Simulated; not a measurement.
**7Li NMR of paramagnetic LiFeP2O7**

Wanted: contact shifts and dipolar anisotropies of 7Li, 31P and 17O in paramagnetic LiFeP2O7 at 340 K.

Program: an electronic-structure code. Level of theory: DFT, PBEsol+U, plane-wave PAW, default files (PAW set soft_2), collinear spin, scalar-relativistic. Results are calculated unless marked as measured.

## 1. Set-up

The structure is monoclinic, space group P2_1 (No. 4). The conventional cell has a = 4.823 Å, b = 8.081 Å, c = 6.942 Å, α = 90.00°, β = 109.39°, γ = 90.00°. Nearest to Fe lie 6 O at 1.96 to 2.06 Å. P has 4 O at 1.52 to 1.61 Å nearest. Nearest to P lie 4 O at 1.51 to 1.61 Å. Nearest to O lie 1 P at 1.53 Å and 1 Fe at 1.96 Å. Nearest to O lie 2 P at 1.61 Å. O has 1 P at 1.53 Å and 1 Li at 2.01 Å and 1 Fe at 2.03 Å nearest. Farther neighbours and most contacts between anions are not listed.

The cell is an entry of the Crystallography Open Database; it need not be the form that is stable at ambient conditions. The atoms were relaxed beforehand at this level of theory at fixed cell, with all moments parallel.

## 2. The ferromagnetic state

The hyperfine field is read from the state with all Fe moments parallel, which stands for the saturated paramagnet. A Hubbard U holds the open shell closer to the ion than the plain functional does, which changes how much spin reaches the ligands.

File input.yaml:

```yaml
crystal:
  lattice:
    - [4.8229, 0.0, 0.0]
    - [0.0, 8.0813, 0.0]
    - [-2.3043436631, 0.0, 6.5482803767]
  atoms:
    - { symbol: Fe, position: [0.7797581115, 0.7531470695, 0.7654541924], spin: 5.0 }
    - { symbol: Fe, position: [0.2202418885, 0.2531470695, 0.2345458076], spin: 5.0 }
    - { symbol: P, position: [0.4018219957, 0.5726337318, 0.0229100421] }
    - { symbol: P, position: [0.5981780043, 0.0726337318, 0.9770899579] }
    - { symbol: P, position: [0.203471595, 0.9680807858, 0.5812609522] }
    - { symbol: P, position: [0.796528405, 0.4680807858, 0.4187390478] }
    - { symbol: O, position: [0.3872768693, 0.8136943005, 0.5832252184] }
    - { symbol: O, position: [0.6127231307, 0.3136943005, 0.4167747816] }
    - { symbol: O, position: [0.6015658717, 0.6019173074, 0.2578799301] }
    - { symbol: O, position: [0.3984341283, 0.1019173074, 0.7421200699] }
    - { symbol: O, position: [0.7544648624, 0.9060461548, 0.9901498109] }
    - { symbol: O, position: [0.2455351376, 0.4060461548, 0.0098501891] }
    - { symbol: O, position: [0.9309299312, 0.9307114218, 0.6360221032] }
    - { symbol: O, position: [0.0690700688, 0.4307114218, 0.3639778968] }
    - { symbol: O, position: [0.8716028661, 0.5561411563, 0.6243763882] }
    - { symbol: O, position: [0.1283971339, 0.0561411563, 0.3756236118] }
    - { symbol: O, position: [0.1896136884, 0.7185367046, 0.9810515839] }
    - { symbol: O, position: [0.8103863116, 0.2185367046, 0.0189484161] }
    - { symbol: O, position: [0.6047902811, 0.5707797993, 0.8953484206] }
    - { symbol: O, position: [0.3952097189, 0.0707797993, 0.1046515794] }
    - { symbol: Li, position: [0.1772840686, 0.8901415681, 0.1700400078] }
    - { symbol: Li, position: [0.8227159314, 0.3901415681, 0.8299599922] }
magnetization:
  spin_polarized: true
kpoints:
  mp_grid: { grid: [5, 3, 4] }
scf:
  lower_state_search: "off"
  occupations: { method: fermi_dirac, width: 0.02 }
hamiltonian:
  xc: pbesol
  hubbard: [{ species: Fe, l: d, u_eff: 4 }]
output:
  efg:
    contact_densities: true
    quadrupole_moments_barn: { O: -0.02558, Li: -0.0401 }
  forces: false
  write_density: true
  write_potential: true
  elf: true
  volumetric_format: npy
```

Launch:

```bash
> dft run input.yaml --threads 4 --pin off --max-ram 16384MiB --backend cpu --events-out ev --progress --plain --runs-dir out
```

Numbers of over 12 decimals in the logs are rounded to 6 here.

Output:

```text
[a pick of lines, long numbers rounded; other set-up, energy and force rows are left out]
Functional definition: PBEsol
Crystal: 22 atoms, lattice volume = 255.221 Å³
Basis set: ecut = 420 eV, 4995 PW (Γ)
Symmetry: 2 space group operations
Magnetic group: BNS 4.7 (UNI 14), of the structure as read, at distance tolerance 6.3e-5 Å
k-points: 22 of 60 (time reversal used)
Functional: x = pbesol(κ = 0.804, μ = 0.123457), c = pbesol(β = 0.046)
SCF iter   1: F=—  HF=-20138.775138 eV  |F-HF|=—  |Δ(HF+E_count)|=         —  Δρ=2.54e-1 (↑5.61e-2 ↓2.54e-1)  dr2=2.62e2  dr2_m=3.08e1  M=5.186 μB ∫|m|=5.222 μB  β_m=0.30  ethr=3.10e-3  ⟨swp⟩=7.2  Hψ=19945  notcnv=0  defer=139
preconditioner: auto → Kerker (q_TF=auto, 2.474 Å⁻¹)  [metal: Δε(μ)=0.005 eV  Ē_g=16.146 eV  σ=0.020 eV  W_gap=0.06  n_scr=58 (ndim 8)  ℏωp=25.7 eV  f_vac=0.069  D(μ)=18.80/eV (n_scr^D=208)]
SCF iter   2: F=—  HF=-20129.953228 eV  |F-HF|=—  |Δ(HF+E_count)|=    8.82e0  Δρ=8.52e-2 (↑5.37e-2 ↓8.52e-2)  dr2=3.22e1  dr2_m=1.98e0  M=10.000 μB ∫|m|=10.003 μB  β_m=1.00  ethr=3.10e-3  ⟨swp⟩=4.5  Hψ=10003  notcnv=0  defer=830
preconditioner: auto → Resta (q_TF=auto, 2.474 Å⁻¹)  ε∞=3.5  [insulator: Δε(μ)=2.573 eV  Ē_g=16.257 eV  σ=0.020 eV  W_gap=1.00  n_scr=58 (ndim 8)  ℏωp=25.7 eV  f_vac=0.062  D(μ)=0.00/eV (n_scr^D=0)  ε∞_Penn≈3.5]
SCF iter   3: F=—  HF=-20123.267146 eV  |F-HF|=—  |Δ(HF+E_count)|=    6.69e0  Δρ=3.71e-2 (↑3.45e-2 ↓3.71e-2)  dr2=9.87e0  dr2_m=2.36e-2  M=10.000 μB ∫|m|=10.011 μB  β_m=1.00  ethr=3.10e-3  ⟨swp⟩=3.4  Hψ=8818  notcnv=0  defer=831
SCF iter   4: F=—  HF=-20122.315462 eV  |F-HF|=—  |Δ(HF+E_count)|=   9.52e-1  Δρ=1.82e-2 (↑1.30e-2 ↓1.82e-2)  dr2=1.15e0  dr2_m=1.02e-1  M=10.000 μB ∫|m|=10.010 μB  β_m=0.30  ethr=3.10e-3  ⟨swp⟩=3.4  Hψ=8497  notcnv=0  defer=837
SCF iter   5: F=—  HF=-20122.785618 eV  |F-HF|=—  |Δ(HF+E_count)|=   4.70e-1  Δρ=1.16e-2 (↑8.51e-3 ↓1.16e-2)  dr2=9.15e-1  dr2_m=1.09e-2  M=10.000 μB ∫|m|=10.019 μB  β_m=1.00  ethr=8.13e-4  ⟨swp⟩=3.5  Hψ=8066  notcnv=0  defer=836
SCF iter   6: F=—  HF=-20122.822524 eV  |F-HF|=—  |Δ(HF+E_count)|=   3.69e-2  Δρ=5.68e-3 (↑5.68e-3 ↓5.29e-3)  dr2=3.25e-1  dr2_m=1.09e-3  M=10.000 μB ∫|m|=10.019 μB  β_m=0.30  ethr=6.44e-4  ⟨swp⟩=2.4  Hψ=5468  notcnv=0  defer=836
SCF iter   7: F=—  HF=-20122.884041 eV  |F-HF|=—  |Δ(HF+E_count)|=   6.15e-2  Δρ=2.60e-3 (↑2.60e-3 ↓1.38e-3)  dr2=2.84e-2  dr2_m=4.52e-3  M=10.000 μB ∫|m|=10.019 μB  β_m=0.30  ethr=2.29e-4  ⟨swp⟩=3.0  Hψ=6296  notcnv=0  defer=836
SCF iter   8: F=—  HF=-20122.940964 eV  |F-HF|=—  |Δ(HF+E_count)|=   5.69e-2  Δρ=1.65e-3 (↑1.65e-3 ↓1.26e-3)  dr2=4.06e-3  dr2_m=4.00e-3  M=10.000 μB ∫|m|=10.020 μB  β_m=0.30  ethr=2.00e-5  ⟨swp⟩=3.3  Hψ=7580  notcnv=0  defer=835
SCF iter   9: F=—  HF=-20122.973959 eV  |F-HF|=—  |Δ(HF+E_count)|=   3.30e-2  Δρ=1.96e-3 (↑8.68e-4 ↓1.96e-3)  dr2=6.03e-3  dr2_m=4.04e-3  M=10.000 μB ∫|m|=10.020 μB  β_m=0.30  ethr=2.86e-6  ⟨swp⟩=2.8  Hψ=7101  notcnv=0  defer=835
SCF iter  10: F=—  HF=-20122.988384 eV  |F-HF|=—  |Δ(HF+E_count)|=   1.44e-2  Δρ=1.07e-3 (↑6.70e-4 ↓1.07e-3)  dr2=1.03e-3  dr2_m=1.67e-3  M=10.000 μB ∫|m|=10.021 μB  β_m=0.30  ethr=2.86e-6  ⟨swp⟩=2.1  Hψ=6891  notcnv=0  defer=835
SCF iter  11: F=—  HF=-20122.995948 eV  |F-HF|=—  |Δ(HF+E_count)|=   7.56e-3  Δρ=6.19e-4 (↑5.28e-4 ↓6.19e-4)  dr2=7.30e-5  dr2_m=7.56e-4  M=10.000 μB ∫|m|=10.022 μB  β_m=0.30  ethr=7.26e-7  ⟨swp⟩=2.0  Hψ=6923  notcnv=0  defer=835
SCF iter  12: F=—  HF=-20123.000341 eV  |F-HF|=—  |Δ(HF+E_count)|=   4.39e-3  Δρ=4.45e-4 (↑4.04e-4 ↓4.45e-4)  dr2=2.18e-5  dr2_m=4.12e-4  M=10.000 μB ∫|m|=10.022 μB  β_m=0.65  ethr=5.14e-8  ⟨swp⟩=2.0  Hψ=7170  notcnv=0  defer=835
SCF iter  13: F=—  HF=-20123.005049 eV  |F-HF|=—  |Δ(HF+E_count)|=   4.71e-3  Δρ=2.32e-4 (↑1.28e-4 ↓2.32e-4)  dr2=2.01e-4  dr2_m=1.66e-5  M=10.000 μB ∫|m|=10.024 μB  β_m=0.57  ethr=1.53e-8  ⟨swp⟩=3.5  Hψ=10173  notcnv=0  defer=835
SCF iter  14: F=—  HF=-20123.005017 eV  |F-HF|=—  |Δ(HF+E_count)|=   3.15e-5  Δρ=8.96e-5 (↑2.97e-5 ↓8.96e-5)  dr2=1.30e-5  dr2_m=5.65e-6  M=10.000 μB ∫|m|=10.024 μB  β_m=0.69  ethr=1.53e-8  ⟨swp⟩=2.7  Hψ=7352  notcnv=0  defer=835
SCF iter  15: F=—  HF=-20123.005030 eV  |F-HF|=—  |Δ(HF+E_count)|=   1.25e-5  Δρ=3.47e-5 (↑2.24e-5 ↓3.47e-5)  dr2=3.78e-6  dr2_m=7.31e-7  M=10.000 μB ∫|m|=10.024 μB  β_m=0.71  ethr=9.12e-9  ⟨swp⟩=2.0  Hψ=6532  notcnv=0  defer=835
SCF iter  16: F=—  HF=-20123.005030 eV  |F-HF|=—  |Δ(HF+E_count)|=   7.48e-7  Δρ=1.49e-5 (↑8.06e-6 ↓1.49e-5)  dr2=7.46e-7  dr2_m=1.01e-7  M=10.000 μB ∫|m|=10.024 μB  β_m=0.71  ethr=2.66e-9  ⟨swp⟩=2.0  Hψ=6582  notcnv=0  defer=835
SCF iter  17: F=-20123.005030 eV  HF=-20123.005030 eV  |F-HF|=4.47e-9  |Δ(HF+E_count)|=   2.63e-8  Δρ=3.52e-6 (↑1.37e-6 ↓3.52e-6)  dr2=4.51e-8  dr2_m=7.67e-9  M=10.000 μB ∫|m|=10.024 μB  ethr=7.04e-11  ⟨swp⟩=16.1  Hψ=25557  notcnv=0
SCF 1 converged in 17 iterations: F = -20123.005030 eV  dr2 = 4.51e-8
SCF converged after 17 iterations
Magnetization: 10.0000 μB (76.0000 up, 66.0000 down)
Absolute magnetization: 10.0240 μB (∫|ρ↑−ρ↓|, with the PAW one-centre terms)
[...]
atom   4  P  V_zz =    +5.045431   η = 0.1910   by run symmetry: allowed
            electrostatic potential = -1488.443023 V   contact ρ = 15949.819434 e/Å³   contact ρ_s (e/Å³): all electrons +0.289709, valence +0.285423
  atom   5  P  V_zz =    +4.945133   η = 0.2376   by run symmetry: allowed
            electrostatic potential = -1488.538903 V   contact ρ = 15949.637608 e/Å³   contact ρ_s (e/Å³): all electrons +0.508208, valence +0.499340
  atom   6  P  V_zz =    +4.945133   η = 0.2376   by run symmetry: allowed
            electrostatic potential = -1488.538903 V   contact ρ = 15949.637608 e/Å³   contact ρ_s (e/Å³): all electrons +0.508208, valence +0.499340
  atom   7  O  V_zz =    +8.949441   η = 0.5937   by run symmetry: allowed   C_q = -5.5354 MHz
            electrostatic potential = -619.863080 V   contact ρ = 2142.939011 e/Å³   contact ρ_s (e/Å³): all electrons +0.745173, valence +0.913936
  atom   8  O  V_zz =    +8.949441   η = 0.5937   by run symmetry: allowed   C_q = -5.5354 MHz
            electrostatic potential = -619.863080 V   contact ρ = 2142.939011 e/Å³   contact ρ_s (e/Å³): all electrons +0.745173, valence +0.913936
  atom   9  O  V_zz =   +12.430642   η = 0.5730   by run symmetry: allowed   C_q = -7.6886 MHz
            electrostatic potential = -618.584241 V   contact ρ = 2141.905837 e/Å³   contact ρ_s (e/Å³): all electrons +0.088569, valence +0.105989
  atom  10  O  V_zz =   +12.430642   η = 0.5730   by run symmetry: allowed   C_q = -7.6886 MHz
            electrostatic potential = -618.584241 V   contact ρ = 2141.905837 e/Å³   contact ρ_s (e/Å³): all electrons +0.088569, valence +0.105989
  atom  11  O  V_zz =    +9.023180   η = 0.4337   by run symmetry: allowed   C_q = -5.5810 MHz
            electrostatic potential = -619.730618 V   contact ρ = 2142.521748 e/Å³   contact ρ_s (e/Å³): all electrons +0.727561, valence +0.857764
  atom  12  O  V_zz =    +9.023180   η = 0.4337   by run symmetry: allowed   C_q = -5.5810 MHz
            electrostatic potential = -619.730618 V   contact ρ = 2142.521748 e/Å³   contact ρ_s (e/Å³): all electrons +0.727561, valence +0.857764
  atom  13  O  V_zz =    +9.323398   η = 0.1203   by run symmetry: allowed   C_q = -5.7667 MHz
            electrostatic potential = -619.955791 V   contact ρ = 2142.735816 e/Å³   contact ρ_s (e/Å³): all electrons +0.837087, valence +1.000762
  atom  14  O  V_zz =    +9.323398   η = 0.1203   by run symmetry: allowed   C_q = -5.7667 MHz
            electrostatic potential = -619.955791 V   contact ρ = 2142.735816 e/Å³   contact ρ_s (e/Å³): all electrons +0.837087, valence +1.000762
  atom  15  O  V_zz =    +9.652997   η = 0.3525   by run symmetry: allowed   C_q = -5.9706 MHz
            electrostatic potential = -619.685184 V   contact ρ = 2142.015951 e/Å³   contact ρ_s (e/Å³): all electrons +0.836963, valence +0.971328
  atom  16  O  V_zz =    +9.652997   η = 0.3525   by run symmetry: allowed   C_q = -5.9706 MHz
            electrostatic potential = -619.685184 V   contact ρ = 2142.015951 e/Å³   contact ρ_s (e/Å³): all electrons +0.836963, valence +0.971328
  atom  17  O  V_zz =    +9.129031   η = 0.3987   by run symmetry: allowed   C_q = -5.6465 MHz
            electrostatic potential = -619.750606 V   contact ρ = 2142.258850 e/Å³   contact ρ_s (e/Å³): all electrons +0.671491, valence +0.774288
  atom  18  O  V_zz =    +9.129031   η = 0.3987   by run symmetry: allowed   C_q = -5.6465 MHz
            electrostatic potential = -619.750606 V   contact ρ = 2142.258850 e/Å³   contact ρ_s (e/Å³): all electrons +0.671491, valence +0.774288
  atom  19  O  V_zz =    +9.255375   η = 0.2832   by run symmetry: allowed   C_q = -5.7246 MHz
            electrostatic potential = -619.797149 V   contact ρ = 2142.271130 e/Å³   contact ρ_s (e/Å³): all electrons +0.675075, valence +0.785580
  atom  20  O  V_zz =    +9.255375   η = 0.2832   by run symmetry: allowed   C_q = -5.7246 MHz
            electrostatic potential = -619.797149 V   contact ρ = 2142.271130 e/Å³   contact ρ_s (e/Å³): all electrons +0.675075, valence +0.785580
  atom  21  Li V_zz =    +0.168627   η = 0.7013   by run symmetry: allowed   C_q = -0.1635 MHz
            electrostatic potential = -168.232685 V   contact ρ = 92.979255 e/Å³   contact ρ_s (e/Å³): all electrons +0.008316, valence +0.008192
  atom  22  Li V_zz =    +0.168627   η = 0.7013   by run symmetry: allowed   C_q = -0.1635 MHz
            electrostatic potential = -168.232685 V   contact ρ = 92.979255 e/Å³   contact ρ_s (e/Å³): all electrons +0.008316, valence +0.008192
--- Band table (eV; the first three rows and the last of 44) ---
  k-point 0 ↑: bands = ["-86.6383", "-86.6383", "-52.7613", "-52.7613", "-52.7233", "-52.7233", "-52.6628", "-52.6628", "-37.9021", "-37.9021", "-17.1345", "-16.9929", "-15.7406", "-15.7201", "-14.5899", "-14.4448", "-14.1077", "-13.7867", "-13.7548", "-13.7084", "-13.6914", "-13.6520", "-13.5585", "-13.5422", "-5.6942", "-5.4792", "-4.3158", "-3.6091", "-3.4399", "-3.3397", "-3.2129", "-3.0594", "-3.0181", "-2.7028" [...]
  k-point 1 ↑: bands = ["-86.6383", "-86.6383", "-52.7613", "-52.7613", "-52.7233", "-52.7233", "-52.6628", "-52.6628", "-37.9021", "-37.9021", "-17.1013", "-16.9872", "-15.8180", "-15.7790", "-14.5402", "-14.3995", "-14.0522", "-13.8033", "-13.7434", "-13.7224", "-13.7040", "-13.6518", "-13.5563", "-13.5430", "-5.7572", "-5.5940", "-4.2326", "-3.6009", "-3.5090", "-3.3602", "-3.2860", "-3.1353", "-2.7843", "-2.7181" [...]
  k-point 2 ↑: bands = ["-86.6383", "-86.6383", "-52.7613", "-52.7613", "-52.7233", "-52.7233", "-52.6628", "-52.6628", "-37.9021", "-37.9021", "-17.0578", "-16.9897", "-15.8812", "-15.8451", "-14.4947", "-14.3651", "-13.9695", "-13.8312", "-13.7566", "-13.7220", "-13.7156", "-13.6521", "-13.5535", "-13.5448", "-5.8071", "-5.7118", "-4.1172", "-3.6736", "-3.4963", "-3.4202", "-3.3516", "-3.1267", "-2.7390", "-2.6594" [...]
  k-point 21 ↓: bands = ["-81.5848", "-81.5848", "-47.8046", "-47.8046", "-47.7778", "-47.7778", "-47.7434", "-47.7434", "-37.9004", "-37.9003", "-16.9505", "-16.9147", "-15.5796", "-15.5753", "-14.3714", "-14.3377", "-13.8768", "-13.8395", "-13.6175", "-13.5774", "-13.5168", "-13.5105", "-13.4123", "-13.4047", "-5.4589", "-5.3952", "-3.2794", "-3.1391", "-2.4709", "-2.3438", "-1.8244", "-1.7403", "-1.3202", "-1.2449 [...]
Occupation matrices written to <dir>
[key lines of the parts left out:]
Free energy (F): -20123.005030 eV
Fermi energy:    5.267155 eV
```

Wall time 43 s (4 threads of Intel Xeon Platinum 8488C (Sapphire Rapids), shared host); peak memory 1.5 GiB; 2.7 min of CPU time.

The cell holds 10.00 μB on 2 Fe, so S = 2.50. The contact field is B = (2μ₀/3) μB ρ_s, 7.769 T for 1 e/Å³, and A_iso = γB/(2πS) sums over all ions. The valence part leaves out the polarisation of the shells that the files keep in the core (H has none; for Li and Na most or all inner electrons count as valence):

```csv
site,atom,atoms in cell,links to Fe,field (T),valence part (T),A_iso (MHz)
Li,21,2,2 Fe through links of 95 to 99° (4),0.0646,0.0636,0.428
P(1),3,2,3 Fe through links of 130 to 133° (3),2.25,2.22,15.5
P(2),5,2,3 Fe through links of 130 to 138° (2) and 144° (1),3.95,3.88,27.2
O(1),7,2,bonded to 1 Fe at 1.96 Å,5.79,7.10,-13.4
O(2),9,2,no Fe within 3.2 Å,0.688,0.823,-1.59
O(3),11,2,bonded to 1 Fe at 2.03 Å,5.65,6.66,-13.1
O(4),13,2,bonded to 1 Fe at 1.96 Å,6.50,7.78,-15.0
O(5),15,2,bonded to 1 Fe at 1.99 Å,6.50,7.55,-15.0
O(6),17,2,bonded to 1 Fe at 2.06 Å,5.22,6.02,-12.0
O(7),19,2,bonded to 1 Fe at 2.05 Å,5.24,6.10,-12.1
```

Spin density in the bc plane at fractional x = 0.203, with atoms of Fe and P and O and Li within 0.2 Å of it.

Ten even steps from '0' (0.00 × 1e0 e/Å³) to '9' (7.47 × 1e0 e/Å³), each cell a mean:
```
00000000000000000000000
00000000000000000000000
00000000000000000000000
00000000000000000000000
00000000000000000000000
00000000000000000000000
00000000000000000000000
00000000000000000000000
00000000000000000000000
00000000000000000000000
00000000000000000000000
00000000000000000000000
00000010000000000000000
00001562000000000000000
00002893000000000000000
00000341000000000000000
00000000000000000000000
00000000000000000000000
00000000000000000000000
```
Columns run along b (8.1 Å), rows up along c (6.9 Å). Atoms in or near the plane, at fractional coordinates: Fe at (0.25, 0.23), P at (0.97, 0.58), O at (0.41, 0.01), O at (0.72, 0.98), Li at (0.89, 0.17).

(Part 1 of 2 ends here.)

[Logs are printed without paths, hosts, clocks, repeated set-up lines and the standing remarks that a program may print on its own settings, such as how far it seeks lower states.]

[Hosts, paths, dates, database ids (printed as entryN), source tags and the programs' standing remarks are cut or masked in the printed files.]
